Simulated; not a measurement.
# Angle-resolved view of monolayer CeBrO, part 2 of 6

Aim: the bands that angle-resolved photoemission would see on monolayer CeBrO, and the vacuum level.

DFT, PBEsol+U, plane-wave PAW, default files, scalar-relativistic (the session's first sound run).

So far, gap on the k-mesh (eV): step 2 (the crystal that the slab is cut from) 2.15.

In doubt: a part-filled 4f shell, where there is one, can sit in one of many states, so energies may not be the lowest and differences between runs may mislead; derivatives with an open 4f shell can jump between states, which bears on forces and vibrations.

## (3) Relaxing the atoms

System of this step: CeBrO. The cell holds 6 atoms: 2 Br, 2 Ce and 2 O. Its edges and angles: a = 3.995 Å, b = 3.995 Å, c = 21.910 Å, α = 90.0°, β = 90.0°, γ = 120.0°. It derives from CeBrO. How the cell was made: sheets cut from a layered crystal; 1 sheet. Regions: L1, 1 atom (1 Br); L2, 1 atom (1 Ce); L3, 1 atom (1 O); in, 2 atoms (1 O and 1 Ce); rest, 1 atom (1 Br). Vacuum lies along c.

Levels and vacuum steps follow bond lengths, so the atoms are relaxed first. A dispersion term is on.

input.yaml reads:

```yaml
crystal:
  lattice:
    - [3.995488121, 0.0, 0.0]
    - [-1.99774406, 3.460194213, 0.0]
    - [0.0, 0.0, 21.9100597338]
  atoms:
    - { symbol: Br, position: [0.333333333, 0.666666667, 0.657691486] }
    - { symbol: Ce, position: [0.0, 0.0, 0.567099565], spin: 1.0 }
    - { symbol: O, position: [0.666666667, 0.333333333, 0.540662637] }
    - { symbol: O, position: [0.0, 0.0, 0.459337363] }
    - { symbol: Ce, position: [0.666666667, 0.333333333, 0.432900435], spin: 1.0 }
    - { symbol: Br, position: [0.333333333, 0.666666667, 0.342308514] }
magnetization:
  spin_polarized: true
kpoints:
  mp_grid: { grid: [12, 12, 1] }
scf:
  occupations: { method: fermi_dirac, width: 0.05 }
  n_extra_bands: 8
hamiltonian:
  xc: pbesol
  pseudopotentials: { kind: paw }
  dispersion: d3bj
  hubbard: [{ species: Ce, l: f, u_eff: 5 }]
output:
  forces: true
  write_potential: true
  volumetric_format: []
relax:
  f_tol: 0.03
  max_steps: 45
```

On the command line:

```bash
$ dft run input.yaml --threads 4 --pin off --max-ram 12288MiB --backend cpu --events-out ev --progress --plain --runs-dir out
```

Numbers of over 12 decimals in the logs are rounded to 6 here.

The log of the run:

```text
[...]
Crystal: 6 atoms, lattice volume = 302.910 Å³
Basis set: ecut = 420 eV, 5977 PW (Γ), exchange–correlation on 54×54×300 points (8 copies of the dense FFT grid, shifted against one another)
Bands: 33, of which v1, the nominal top of the filled ones, is band 25 counted from 1 (24 counted from 0)
Symmetry: 12 space group operations
[...]
k-points: 19 of 144
[...]
Starting moments: Σ|m| = 2 μB on 2 of 6 sites
[...]
SCF iter   1: F=—  HF=-19578.883170 eV  |F-HF|=—  |Δ(HF+E_count)|=         —  Δρ=4.88e-2 (↑4.88e-2 ↓4.48e-2)  dr2=3.35e1  dr2_m=3.95e-1  M=0.005 μB ∫|m|=0.263 μB  β_m=0.30  ethr=3.10e-3  ⟨swp⟩=8.3  Hψ=5940  notcnv=0
[...]
SCF iter   8: F=—  HF=-19574.883104 eV  |F-HF|=—  |Δ(HF+E_count)|=   2.64e-1  Δρ=2.45e-3 (↑2.45e-3 ↓1.35e-3)  dr2=4.60e-2  dr2_m=1.17e-3  M=2.000 μB ∫|m|=2.142 μB  β_m=0.30  ethr=5.77e-5  ⟨swp⟩=9.0  Hψ=4070  notcnv=0  defer=82
[...]
spin-set hold released at iteration 8 (site moments contracting): the magnetisation degrees of freedom join the quasi-Newton model from the next iteration; the mixer history was flushed
SCF iter   9: F=—  HF=-19575.013737 eV  |F-HF|=—  |Δ(HF+E_count)|=   1.31e-1  Δρ=6.21e-4 (↑5.39e-4 ↓6.21e-4)  dr2=2.27e-3  dr2_m=4.27e-4  M=2.000 μB ∫|m|=2.150 μB  β_m=0.65  ethr=5.77e-5  ⟨swp⟩=5.7  Hψ=3011  notcnv=0  defer=103
[...]
SCF iter  42: F=-19575.479114 eV  HF=-19575.479114 eV  |F-HF|=2.49e-7  |Δ(HF+E_count)|=   1.02e-5  Δρ=3.78e-6 (↑3.78e-6 ↓1.56e-6)  dr2=8.73e-8  dr2_m=1.10e-8  M=2.000 μB ∫|m|=2.147 μB  ethr=8.67e-10  ⟨swp⟩=9.6  Hψ=10982  notcnv=0
SCF 1 converged in 42 iterations: F = -19575.479114 eV  dr2 = 8.73e-8
[...]
relax step   1: F+E_penalty+E_count = -19575.47911375 eV  Δ(F+E_penalty+E_count) = +0.000e0 eV  max|allowed force component| = 5.646e-1 eV/Å  Δτ_max = 0.0000 Å  (42 SCF iters, dr2 threshold 2.25e-5 eV, accepted)
[...]
Starting moments: Σ|m| = 2 μB on 2 of 6 sites; this step starts from the density that it was given
[...]
iter 1 solved again at ethr=1.82e-4 eV; its pass at ethr=3.10e-3 eV (dr2=9.09e-2 eV) is discarded
[...]
SCF iter   6: F=-19575.397536 eV  HF=-19575.397531 eV  |F-HF|=5.27e-6  |Δ(HF+E_count)|=   3.72e-5  Δρ=2.82e-5 (↑2.82e-5 ↓1.74e-5)  dr2=4.89e-6  dr2_m=6.03e-7  M=2.000 μB ∫|m|=2.148 μB  ethr=3.98e-8  ⟨swp⟩=13.1  Hψ=13046  notcnv=0
SCF 2 converged in 6 iterations: F = -19575.397536 eV  dr2 = 4.89e-6
relax step   2: F+E_penalty+E_count = -19575.39753648 eV  Δ(F+E_penalty+E_count) = +8.158e-2 eV  max|allowed force component| = 1.265e0 eV/Å  Δτ_max = 0.0872 Å  (6 SCF iters, dr2 threshold 1.99e-5 eV, rejected (line search))
SCF iter   1: F=—  HF=-19575.474327 eV  |F-HF|=—  |Δ(HF+E_count)|=         —  Δρ=5.71e-3 (↑5.71e-3 ↓5.04e-3)  dr2=4.72e-2  dr2_m=7.26e-2  M=2.000 μB ∫|m|=2.145 μB  β_m=0.30  ethr=9.73e-4  ⟨swp⟩=7.7  Hψ=3966  notcnv=0  defer=144
[...]
SCF iter   8: F=-19575.495221 eV  HF=-19575.495221 eV  |F-HF|=8.06e-9  |Δ(HF+E_count)|=   2.44e-7  Δρ=1.53e-6 (↑1.53e-6 ↓1.18e-6)  dr2=1.67e-8  dr2_m=8.16e-10  M=2.000 μB ∫|m|=2.147 μB  ethr=2.00e-10  ⟨swp⟩=11.1  Hψ=9832  notcnv=0
SCF 3 converged in 8 iterations: F = -19575.495221 eV  dr2 = 1.67e-8
relax step   3: F+E_penalty+E_count = -19575.49522094 eV  Δ(F+E_penalty+E_count) = -1.611e-2 eV  max|allowed force component| = 2.522e-2 eV/Å  Δτ_max = 0.0247 Å  (8 SCF iters, accepted)
NSCF: frozen V_eff on 19 k-points
the band table was solved once a step of the walk had ended and its energy, with any forces and stress, was formed, with the checks that follow a solve (9012 applications of the Hamiltonian). They found nothing against the state; the energy, forces and stress were not computed again (output.eigenvalues in the input reference)
WARN: The output density's exchange-correlation potential varies sharply where the density is thin. Do not read a vacuum level from v_tot or v_xc, or from such a field of the output density. On a cell that repeats whose density bears no net charge and no dipole along the vacuum's axis use v_es (v_loc + v_h of the components); under efield.dipole_correction with no amplitude use v_es + v_field, which holds any externa [...]
SCF converged after 8 iterations
Magnetization: 2.0000 μB (26.0000 up, 24.0000 down)
Absolute magnetization: 2.1095 μB (∫|ρ↑−ρ↓|, with the PAW one-centre terms)
[...]
Per-site moments (μB) at R_I (Å): [(-0.00563112, 1.249063), (0.924454, 0.978634), (-0.012634, 0.978634), (-0.012634, 0.978634), (0.924454, 0.978634), (-0.00563112, 1.249063)]
Free energy (F): -19575.495221 eV
[...]
Internal energy: -19575.495221 eV  (E = F + TS)
E sigma→0 (E₀):  -19575.495221 eV
Fermi energy:    1.089926 eV
[...]
--- Forces (eV/Å), atoms counted from 1 ---
  atom   1  Br     0.00000000     0.00000000    -0.00523015
  atom   2  Ce     0.00000000     0.00000000     0.02430751
  atom   3  O     -0.00000000    -0.00000000     0.02521843
  atom   4  O      0.00000000     0.00000000    -0.02521843
  atom   5  Ce    -0.00000000     0.00000000    -0.02430751
  atom   6  Br     0.00000000     0.00000000     0.00523015
  max |Σ_I F_I| component: 3.47e-18 eV/Å
--- Band table (eV; the first three rows and the last of 38) ---
  k-point 0 ↑: bands = [... 21 lower, -1.3031, -1.2261, -1.2261, -0.9520, -0.0880, 3.2999, 3.6440, 3.8071, ... 4 higher]
  k-point 1 ↑: bands = [... 21 lower, -1.3608, -1.3589, -1.2550, -0.9353, -0.0890, 3.2943, 3.5786, 3.8511, ... 4 higher]
  k-point 2 ↑: bands = [... 21 lower, -1.6218, -1.4858, -1.3442, -0.9013, -0.1306, 3.2334, 3.5367, 3.9521, ... 4 higher]
  k-point 18 ↓: bands = [... 21 lower, -1.9438, -1.9438, -1.6775, 2.4162, 3.9959, 4.6054, 4.6309, 4.6309, ... 4 higher]
Occupation matrices written to <dir>
--- The result so far, ahead of a search for a lower minimum behind the relaxation; the run's own can be another ---
--- Relaxed structure (3 steps of the walk, 2 accepted, 0 SCFs on fresh bases) ---
  F+E_penalty+E_count = -19575.49522094 eV   max|allowed force component| = 2.522e-2 eV/Å
  atoms:
    - { symbol: Br, position: [0.333333, 0.666667, 0.657756] }
    - { symbol: Ce, position: [-1.3230951795501524e-19, 1.323095179219004e-19, 0.568229] }
    - { symbol: O, position: [0.666667, 0.333333, 0.540052] }
    - { symbol: O, position: [0, 0, 0.459948] }
    - { symbol: Ce, position: [0.666667, 0.333333, 0.431771] }
    - { symbol: Br, position: [0.333333, 0.666667, 0.342244] }
--- Search for a lower minimum behind the relaxation: the rows below count on from the relaxation's ---
SCF iter   1: F=—  HF=-19578.797979 eV  |F-HF|=—  |Δ(HF+E_count)|=         —  Δρ=4.87e-2 (↑4.87e-2 ↓4.48e-2)  dr2=3.38e1  dr2_m=3.93e-1  M=0.009 μB ∫|m|=0.265 μB  β_m=0.30  ethr=3.10e-3  ⟨swp⟩=8.4  Hψ=5923  notcnv=0
[...]
SCF iter  33: F=-19575.495221 eV  HF=-19575.495221 eV  |F-HF|=3.29e-9  |Δ(HF+E_count)|=   2.06e-8  Δρ=7.13e-7 (↑7.13e-7 ↓4.21e-7)  dr2=5.42e-9  dr2_m=1.90e-10  M=2.000 μB ∫|m|=2.147 μB  ethr=3.46e-12  ⟨swp⟩=1.4  Hψ=3901  notcnv=0
SCF 1 converged in 33 iterations: F = -19575.495221 eV  dr2 = 5.42e-9
Symmetry: 6 space group operations
k-points: 19 of 144 (time reversal used)
Starting moments: Σ|m| = 1.84 μB on 2 of 6 sites
SCF iter   1: F=—  HF=-19578.922448 eV  |F-HF|=—  |Δ(HF+E_count)|=         —  Δρ=4.61e-2 (↑4.61e-2 ↓4.61e-2)  dr2=3.35e1  dr2_m=2.74e-1  M=-0.000 μB ∫|m|=0.476 μB  β_m=0.30  ethr=3.10e-3  ⟨swp⟩=9.8  Hψ=6301  notcnv=0
[...]
SCF iter  40: F=-19575.498231 eV  HF=-19575.498231 eV  |F-HF|=4.26e-10  |Δ(HF+E_count)|=   4.07e-8  Δρ=6.91e-7 (↑6.14e-7 ↓6.91e-7)  dr2=1.86e-9  dr2_m=8.81e-10  M=0.000 μB ∫|m|=2.118 μB  ethr=2.00e-10  ⟨swp⟩=4.1  Hψ=3365  notcnv=0
SCF 2 converged in 40 iterations: F = -19575.498231 eV  dr2 = 1.86e-9
[...]
SCF iter   5: F=—  HF=-19575.495221 eV  |F-HF|=—  |Δ(HF+E_count)|=   2.86e-7  Δρ=8.46e-6 (↑8.46e-6 ↓5.90e-6)  dr2=4.58e-7  dr2_m=3.62e-8  M=2.000 μB ∫|m|=2.147 μB  β_m=0.63  ethr=7.55e-10  ⟨swp⟩=3.0  Hψ=2278  notcnv=0
WARN: a single-point calculation of the run's input, under the relaxation's own `scf.mixing.negative_modes` where the relaxation goes by `scf.lower_state_search: light` itself or types `scf.max_iter`, was made at the relaxed geometry, from the atoms, with one SCF from other starting moments behind it, in 78 SCF iterations in all. It converged 3.0 meV below the relaxation's final energy, with moments (-0.01, 0.92, 0.0 [...]
WARN: this relaxation goes on in a lower state, found at its end (end_state_compared): <dir> holds labels of the higher one, and is kept as <dir>
[...]
SCF iter   1: F=—  HF=-19575.498177 eV  |F-HF|=—  |Δ(HF+E_count)|=         —  Δρ=3.78e-6 (↑3.78e-6 ↓3.74e-6)  dr2=1.64e-7  dr2_m=1.16e-9  M=0.000 μB ∫|m|=2.118 μB  β_m=0.30  ethr=2.06e-6  ⟨swp⟩=4.1  Hψ=10701  notcnv=0
eigensolver tolerance schedule: the retry pair's looser diagonalisation over-reported the residual by 6309.15 of it (diagonalisation noise at an unbounded share of the residual, at the tolerance the schedule requests for it); recorded, not acted on — ethr = c·dr2/N_el stays at c = 1.0e-1
[...]
SCF iter   2: F=—  HF=-19575.498231 eV  |F-HF|=—  |Δ(HF+E_count)|=   5.38e-5  Δρ=2.59e-6 (↑2.54e-6 ↓2.59e-6)  dr2=7.68e-8  dr2_m=4.90e-10  M=0.000 μB ∫|m|=2.118 μB  β_m=0.24  ethr=2.00e-10  ⟨swp⟩=9.8  Hψ=12372  notcnv=0
SCF iter   3: F=-19575.498231 eV  HF=-19575.498231 eV  |F-HF|=1.90e-8  |Δ(HF+E_count)|=   1.28e-8  Δρ=1.44e-6 (↑1.40e-6 ↓1.44e-6)  dr2=2.40e-8  dr2_m=4.06e-10  M=0.000 μB ∫|m|=2.118 μB  ethr=1.54e-10  ⟨swp⟩=9.4  Hψ=9146  notcnv=0
SCF 3 converged in 3 iterations: F = -19575.498231 eV  dr2 = 2.40e-8
relax step   4: F+E_penalty+E_count = -19575.49823059 eV  Δ(F+E_penalty+E_count) = -3.010e-3 eV  max|allowed force component| = 2.135e-2 eV/Å  Δτ_max = 0.0000 Å  (3 SCF iters, accepted)
[...]
SCF converged after 3 iterations
Magnetization: 0.0000 μB (25.0000 up, 25.0000 down)
Absolute magnetization: 2.0800 μB (∫|ρ↑−ρ↓|, with the PAW one-centre terms)
[...]
Per-site moments (μB) at R_I (Å): [(-0.00576877, 1.249063), (0.922560, 0.978634), (-0.00437368, 0.978634), (0.00437541, 0.978634), (-0.922559, 0.978634), (0.00576863, 1.249063)]
Free energy (F): -19575.498231 eV
[...]
Internal energy: -19575.498231 eV  (E = F + TS)
E sigma→0 (E₀):  -19575.498231 eV
Fermi energy:    0.983332 eV
[...]
--- Forces (eV/Å), atoms counted from 1 ---
  atom   1  Br     0.00000000    -0.00000000    -0.00525860
  atom   2  Ce     0.00000000     0.00000000     0.01609821
  atom   3  O      0.00000000     0.00000000     0.02135053
  atom   4  O      0.00000000     0.00000000    -0.02134291
  atom   5  Ce     0.00000000    -0.00000000    -0.01609739
  atom   6  Br    -0.00000000     0.00000000     0.00524838
  max |Σ_I F_I| component: 1.78e-6 eV/Å
--- Band table (eV; the first three rows and the last of 38) ---
  k-point 0 ↑: bands = [... 21 lower, -1.2997, -1.2213, -1.2213, -0.4535, 3.2416, 3.7399, 3.9078, 3.9078, ... 4 higher]
  k-point 1 ↑: bands = [... 21 lower, -1.3548, -1.3381, -1.2503, -0.4407, 3.2508, 3.6858, 3.9532, 4.0026, ... 4 higher]
  k-point 2 ↑: bands = [... 21 lower, -1.5301, -1.4808, -1.3391, -0.4498, 3.2211, 3.6576, 4.0559, 4.1181, ... 4 higher]
  k-point 18 ↓: bands = [... 21 lower, -2.0295, -1.9459, -1.6846, -0.6250, 2.2934, 3.8535, 4.1752, 4.3043, ... 4 higher]
Occupation matrices written to <dir>
--- Relaxed structure (4 steps of the walk, 3 accepted, 0 SCFs on fresh bases) ---
  F+E_penalty+E_count = -19575.49823059 eV   max|allowed force component| = 2.135e-2 eV/Å
  atoms:
    - { symbol: Br, position: [0.333333, 0.666667, 0.657756], spin: -0.01 }
    - { symbol: Ce, position: [-1.3230951795501524e-19, 1.323095179219004e-19, 0.568229], spin: 0.92 }
    - { symbol: O, position: [0.666667, 0.333333, 0.540052], spin: 0.0 }
    - { symbol: O, position: [0, 0, 0.459948], spin: 0.0 }
    - { symbol: Ce, position: [0.666667, 0.333333, 0.431771], spin: -0.92 }
    - { symbol: Br, position: [0.333333, 0.666667, 0.342244], spin: 0.01 }
```

It took 3.4 min on 4 threads of Arm Neoverse V1, shared host; peak memory 1.1 GiB.

Relaxation path:

```csv
step,energy less that of the first step (eV),largest force component (eV/Å)
1,0.0000,0.5646
2,0.0816,1.2646
3,-0.0161,0.0252
4,-0.0191,0.0214
```

Relaxation step 2 was tried and not accepted.

The atoms that moved most (Å):

```csv
atom,dx,dy,dz,length
Ce2,0.000,0.000,0.025,0.025
Ce5,0.000,0.000,-0.025,0.025
O3,0.000,0.000,-0.013,0.013
O4,0.000,0.000,0.013,0.013
```

The relaxed structure:

```cif
data_structure
_symmetry_space_group_name_H-M 'P 1'
_symmetry_Int_Tables_number 1
_cell_length_a 3.9955
_cell_length_b 3.9955
_cell_length_c 21.9101
_cell_angle_alpha 90.000
_cell_angle_beta 90.000
_cell_angle_gamma 120.000
_cell_volume 302.91
loop_
_atom_site_label
_atom_site_type_symbol
_atom_site_fract_x
_atom_site_fract_y
_atom_site_fract_z
_atom_site_occupancy
Br1 Br 0.33333 0.66667 0.65776 1
Ce2 Ce 0.00000 0.00000 0.56823 1
O3 O 0.66667 0.33333 0.54005 1
O4 O 0.00000 0.00000 0.45995 1
Ce5 Ce 0.66667 0.33333 0.43177 1
Br6 Br 0.33333 0.66667 0.34224 1
```

This step gave:

- free energy: -19575.4982 eV
- Fermi energy: 0.9833 eV
- absolute magnetization: 2.080 μB
- site moments: -0.005769, 0.9226, -0.004374, 0.004375, -0.9226, 0.005769 μB
- symmetry operations: 6
- gap on the k-mesh: 2.734 eV
- ionisation potential, upper face: 6.731 eV
- upper vacuum level less the lowest empty level (Kohn–Sham affinity): 3.997 eV
- ionisation potential, lower face: 6.731 eV

The relaxation ends 3.2 meV an atom lower, with a largest force component of 0.021 eV/Å.

## (4) Bands by layer

The main run: bands along the zone's path, the projected DOS and the planar potential.

input.yaml reads:

```yaml
crystal:
  lattice:
    - [3.9954881208, -3.0e-10, 0.0]
    - [-1.9977440602, 3.4601942133, 0.0]
    - [0.0, 0.0, 21.9100597338]
  atoms:
    - { symbol: Br, position: [0.3333333333, 0.6666666667, 0.6577560695] }
    - { symbol: Ce, position: [0.0, 0.0, 0.5682288122], spin: 1.0 }
    - { symbol: O, position: [0.6666666667, 0.3333333333, 0.5400522679] }
    - { symbol: O, position: [0.0, 0.0, 0.4599477321] }
    - { symbol: Ce, position: [0.6666666667, 0.3333333333, 0.4317711878], spin: 1.0 }
    - { symbol: Br, position: [0.3333333333, 0.6666666667, 0.3422439305] }
magnetization:
  spin_polarized: true
kpoints:
  mp_grid: { grid: [12, 12, 1] }
scf:
  occupations: { method: fermi_dirac, width: 0.05 }
  n_extra_bands: 9
hamiltonian:
  xc: pbesol
  pseudopotentials: { kind: paw }
  hubbard: [{ species: Ce, l: f, u_eff: 5 }]
output:
  forces: true
  write_potential: true
  volumetric_format: []
  efg: { contact_densities: true }
  dos:
    projected: true
    de: 0.05
    e_range: [-30, 12]
    method: { smearing: { sigma: 0.15, scheme: gaussian } }
  eigenstates:
    kpoints:
      - [0.33333333, 0.33333333, 0.0]
      - [0.31666667, 0.31666667, 0.0]
      - [0.3, 0.3, 0.0]
      - [0.28333333, 0.28333333, 0.0]
      - [0.26666667, 0.26666667, 0.0]
      - [0.25, 0.25, 0.0]
      # [... 40 more points ...]
      - [0.36666667, 0.26666667, 0.0]
      - [0.35, 0.3, 0.0]
    e_range: [-8.0, 4.0]
    unfold:
      supercell_matrix: [[1, 0, 0], [0, 1, 0], [0, 0, 1]]
      layers: { axis: 3, edges: [0.159679, 0.422531, 0.577469, 0.580287, 0.84032] }
```

The log of the run:

```text
[...]
Ce: output.efg is read without spin–orbit coupling, which moves field gradients at and beside such atoms by some per cent and up to a factor of two; PAW files take it under magnetization.noncollinear and magnetization.spin_orbit
[...]
Crystal: 6 atoms, lattice volume = 302.910 Å³
Basis set: ecut = 420 eV, 5977 PW (Γ), exchange–correlation on 54×54×300 points (8 copies of the dense FFT grid, shifted against one another)
Bands: 49, of which v1, the nominal top of the filled ones, is band 25 counted from 1 (24 counted from 0)
Symmetry: 12 space group operations
[...]
k-points: 19 of 144
[...]
SCF iter   1: F=—  HF=-19578.213281 eV  |F-HF|=—  |Δ(HF+E_count)|=         —  Δρ=3.99e-2 (↑3.89e-2 ↓3.99e-2)  dr2=1.90e1  dr2_m=1.21e0  M=2.000 μB ∫|m|=2.011 μB  β_m=0.30  ethr=3.10e-3  ⟨swp⟩=6.8  Hψ=8823  notcnv=0  defer=32
[...]
SCF iter   7: F=—  HF=-19574.221350 eV  |F-HF|=—  |Δ(HF+E_count)|=   5.99e-4  Δρ=8.00e-5 (↑8.00e-5 ↓5.18e-5)  dr2=4.90e-5  dr2_m=5.95e-6  M=2.000 μB ∫|m|=2.076 μB  β_m=0.83  ethr=1.62e-6  ⟨swp⟩=2.5  Hψ=3255  notcnv=0
Bands: 34, of which v1, the nominal top of the filled ones, is band 25 counted from 1 (24 counted from 0)
Symmetry: 2 space group operations
k-points: 43 of 144 (time reversal used)
[...]
SCF iter   1: F=—  HF=-19569.927253 eV  |F-HF|=—  |Δ(HF+E_count)|=         —  Δρ=1.67e-2 (↑1.67e-2 ↓4.46e-3)  dr2=1.03e0  dr2_m=2.39e-1  M=0.981 μB ∫|m|=3.052 μB  ethr=2.00e-6  ⟨swp⟩=11.0  Hψ=23327  notcnv=0
[...]
SCF iter  17: F=-19574.284583 eV  HF=-19574.284583 eV  |F-HF|=3.31e-10  |Δ(HF+E_count)|=  9.79e-10  Δρ=2.02e-7 (↑2.02e-7 ↓1.84e-7)  dr2=2.98e-11  dr2_m=9.21e-11  M=2.000 μB ∫|m|=2.147 μB  ethr=1.00e-12  ⟨swp⟩=5.9  Hψ=17414  notcnv=0
SCF 1 converged in 17 iterations: F = -19574.284583 eV  dr2 = 2.98e-11
[...]
SCF converged after 24 iterations (7 of them in the search for the orbital order of the open f shells)
[...]
Magnetization: 2.0000 μB (26.0000 up, 24.0000 down)
Absolute magnetization: 2.1095 μB (∫|ρ↑−ρ↓|, with the PAW one-centre terms)
[...]
Per-site moments (μB) at R_I (Å): [(-0.00563132, 1.249063), (0.924452, 0.978634), (-0.012634, 0.978634), (-0.012634, 0.978634), (0.924452, 0.978634), (-0.00563132, 1.249063)]
Free energy (F): -19574.284583 eV
[...]
Internal energy: -19574.284583 eV  (E = F + TS)
E sigma→0 (E₀):  -19574.284583 eV
Fermi energy:    1.089948 eV
[...]
--- Forces (eV/Å), atoms counted from 1 ---
  atom   1  Br    -0.00000220     0.00000947     0.06245338
  atom   2  Ce     0.00010281     0.00017516     0.07521476
  atom   3  O     -0.00010034    -0.00006037     0.03385275
  atom   4  O     -0.00010034     0.00006037    -0.03385275
  atom   5  Ce     0.00010281    -0.00017516    -0.07521476
  atom   6  Br    -0.00000220    -0.00000947    -0.06245338
  max |Σ_I F_I| component: 5.24e-7 eV/Å
--- PAW observables at the nuclei: V_zz in 10²¹ V/m², potentials from the cell's mean, atoms counted from 1 ---
  atom   1  Br V_zz =    +4.176179   η = 0.0003   by run symmetry: allowed
            electrostatic potential = -4901.927625 V   contact ρ = 292711.670832 e/Å³   contact ρ_s (e/Å³): all electrons -0.009120, valence -0.002934
  atom   2  Ce V_zz =    +0.885536   η = 0.0013   by run symmetry: allowed
[...]
atom   3  O  V_zz =    -1.306688   η = 0.0001   by run symmetry: allowed
[...]
atom   4  O  V_zz =    -1.306688   η = 0.0001   by run symmetry: allowed
[...]
atom   5  Ce V_zz =    +0.885536   η = 0.0013   by run symmetry: allowed
[...]
atom   6  Br V_zz =    +4.176179   η = 0.0003   by run symmetry: allowed
[...]
--- Band table (eV; the first three rows and the last of 86) ---
  k-point 0 ↑: bands = [... 21 lower, -1.3031, -1.2261, -1.2261, -0.9519, -0.0880, 3.3000, 3.6440, 3.8070, ... 5 higher]
  k-point 1 ↑: bands = [... 21 lower, -1.3607, -1.3589, -1.2550, -0.9353, -0.0890, 3.2945, 3.5786, 3.8511, ... 5 higher]
  k-point 2 ↑: bands = [... 21 lower, -1.6215, -1.4858, -1.3442, -0.9014, -0.1308, 3.2334, 3.5367, 3.9522, ... 5 higher]
  k-point 42 ↓: bands = [... 21 lower, -1.9062, -1.7839, -1.7397, 2.7254, 3.9886, 4.4915, 4.5626, 4.6774, ... 5 higher]
Occupation matrices written to <dir>
```

The job ended after 2.8 min (4 threads; peak memory 1.4 GiB).

Numbers from this step:

| Property | Result |
| --- | --- |
| free energy | -19574.2846 eV |
| Fermi energy | 1.090 eV |
| absolute magnetization | 2.109 μB |
| site moments | -0.005631, 0.9245, -0.01263, -0.01263, 0.9245, -0.005631 μB |
| symmetry operations | 2 |
| gap on the k-mesh | 2.276 eV |
| zero of energy | valence-band maximum |
| share of occupied states in no projected shell | 0.0024 of the occupied states in the window |
| ionisation potential, upper face | 6.379 eV |
| upper vacuum level less the lowest empty level (Kohn–Sham affinity) | 4.103 eV |
| ionisation potential, lower face | 6.379 eV |

(Continued in part 3 of 6.)

[Logs are printed without paths, hosts, clocks, repeated set-up lines and the standing remarks that a program may print on its own settings, such as how far it seeks lower states.]

[Hosts, paths, dates, database ids (printed as entryN), source tags and the programs' standing remarks are cut or masked in the printed files.]

[Maps of the electrostatic potential energy from the program leave out the sawtooth potential of an applied field or a dipole correction, so their vacuum need not be flat; work functions include it.]
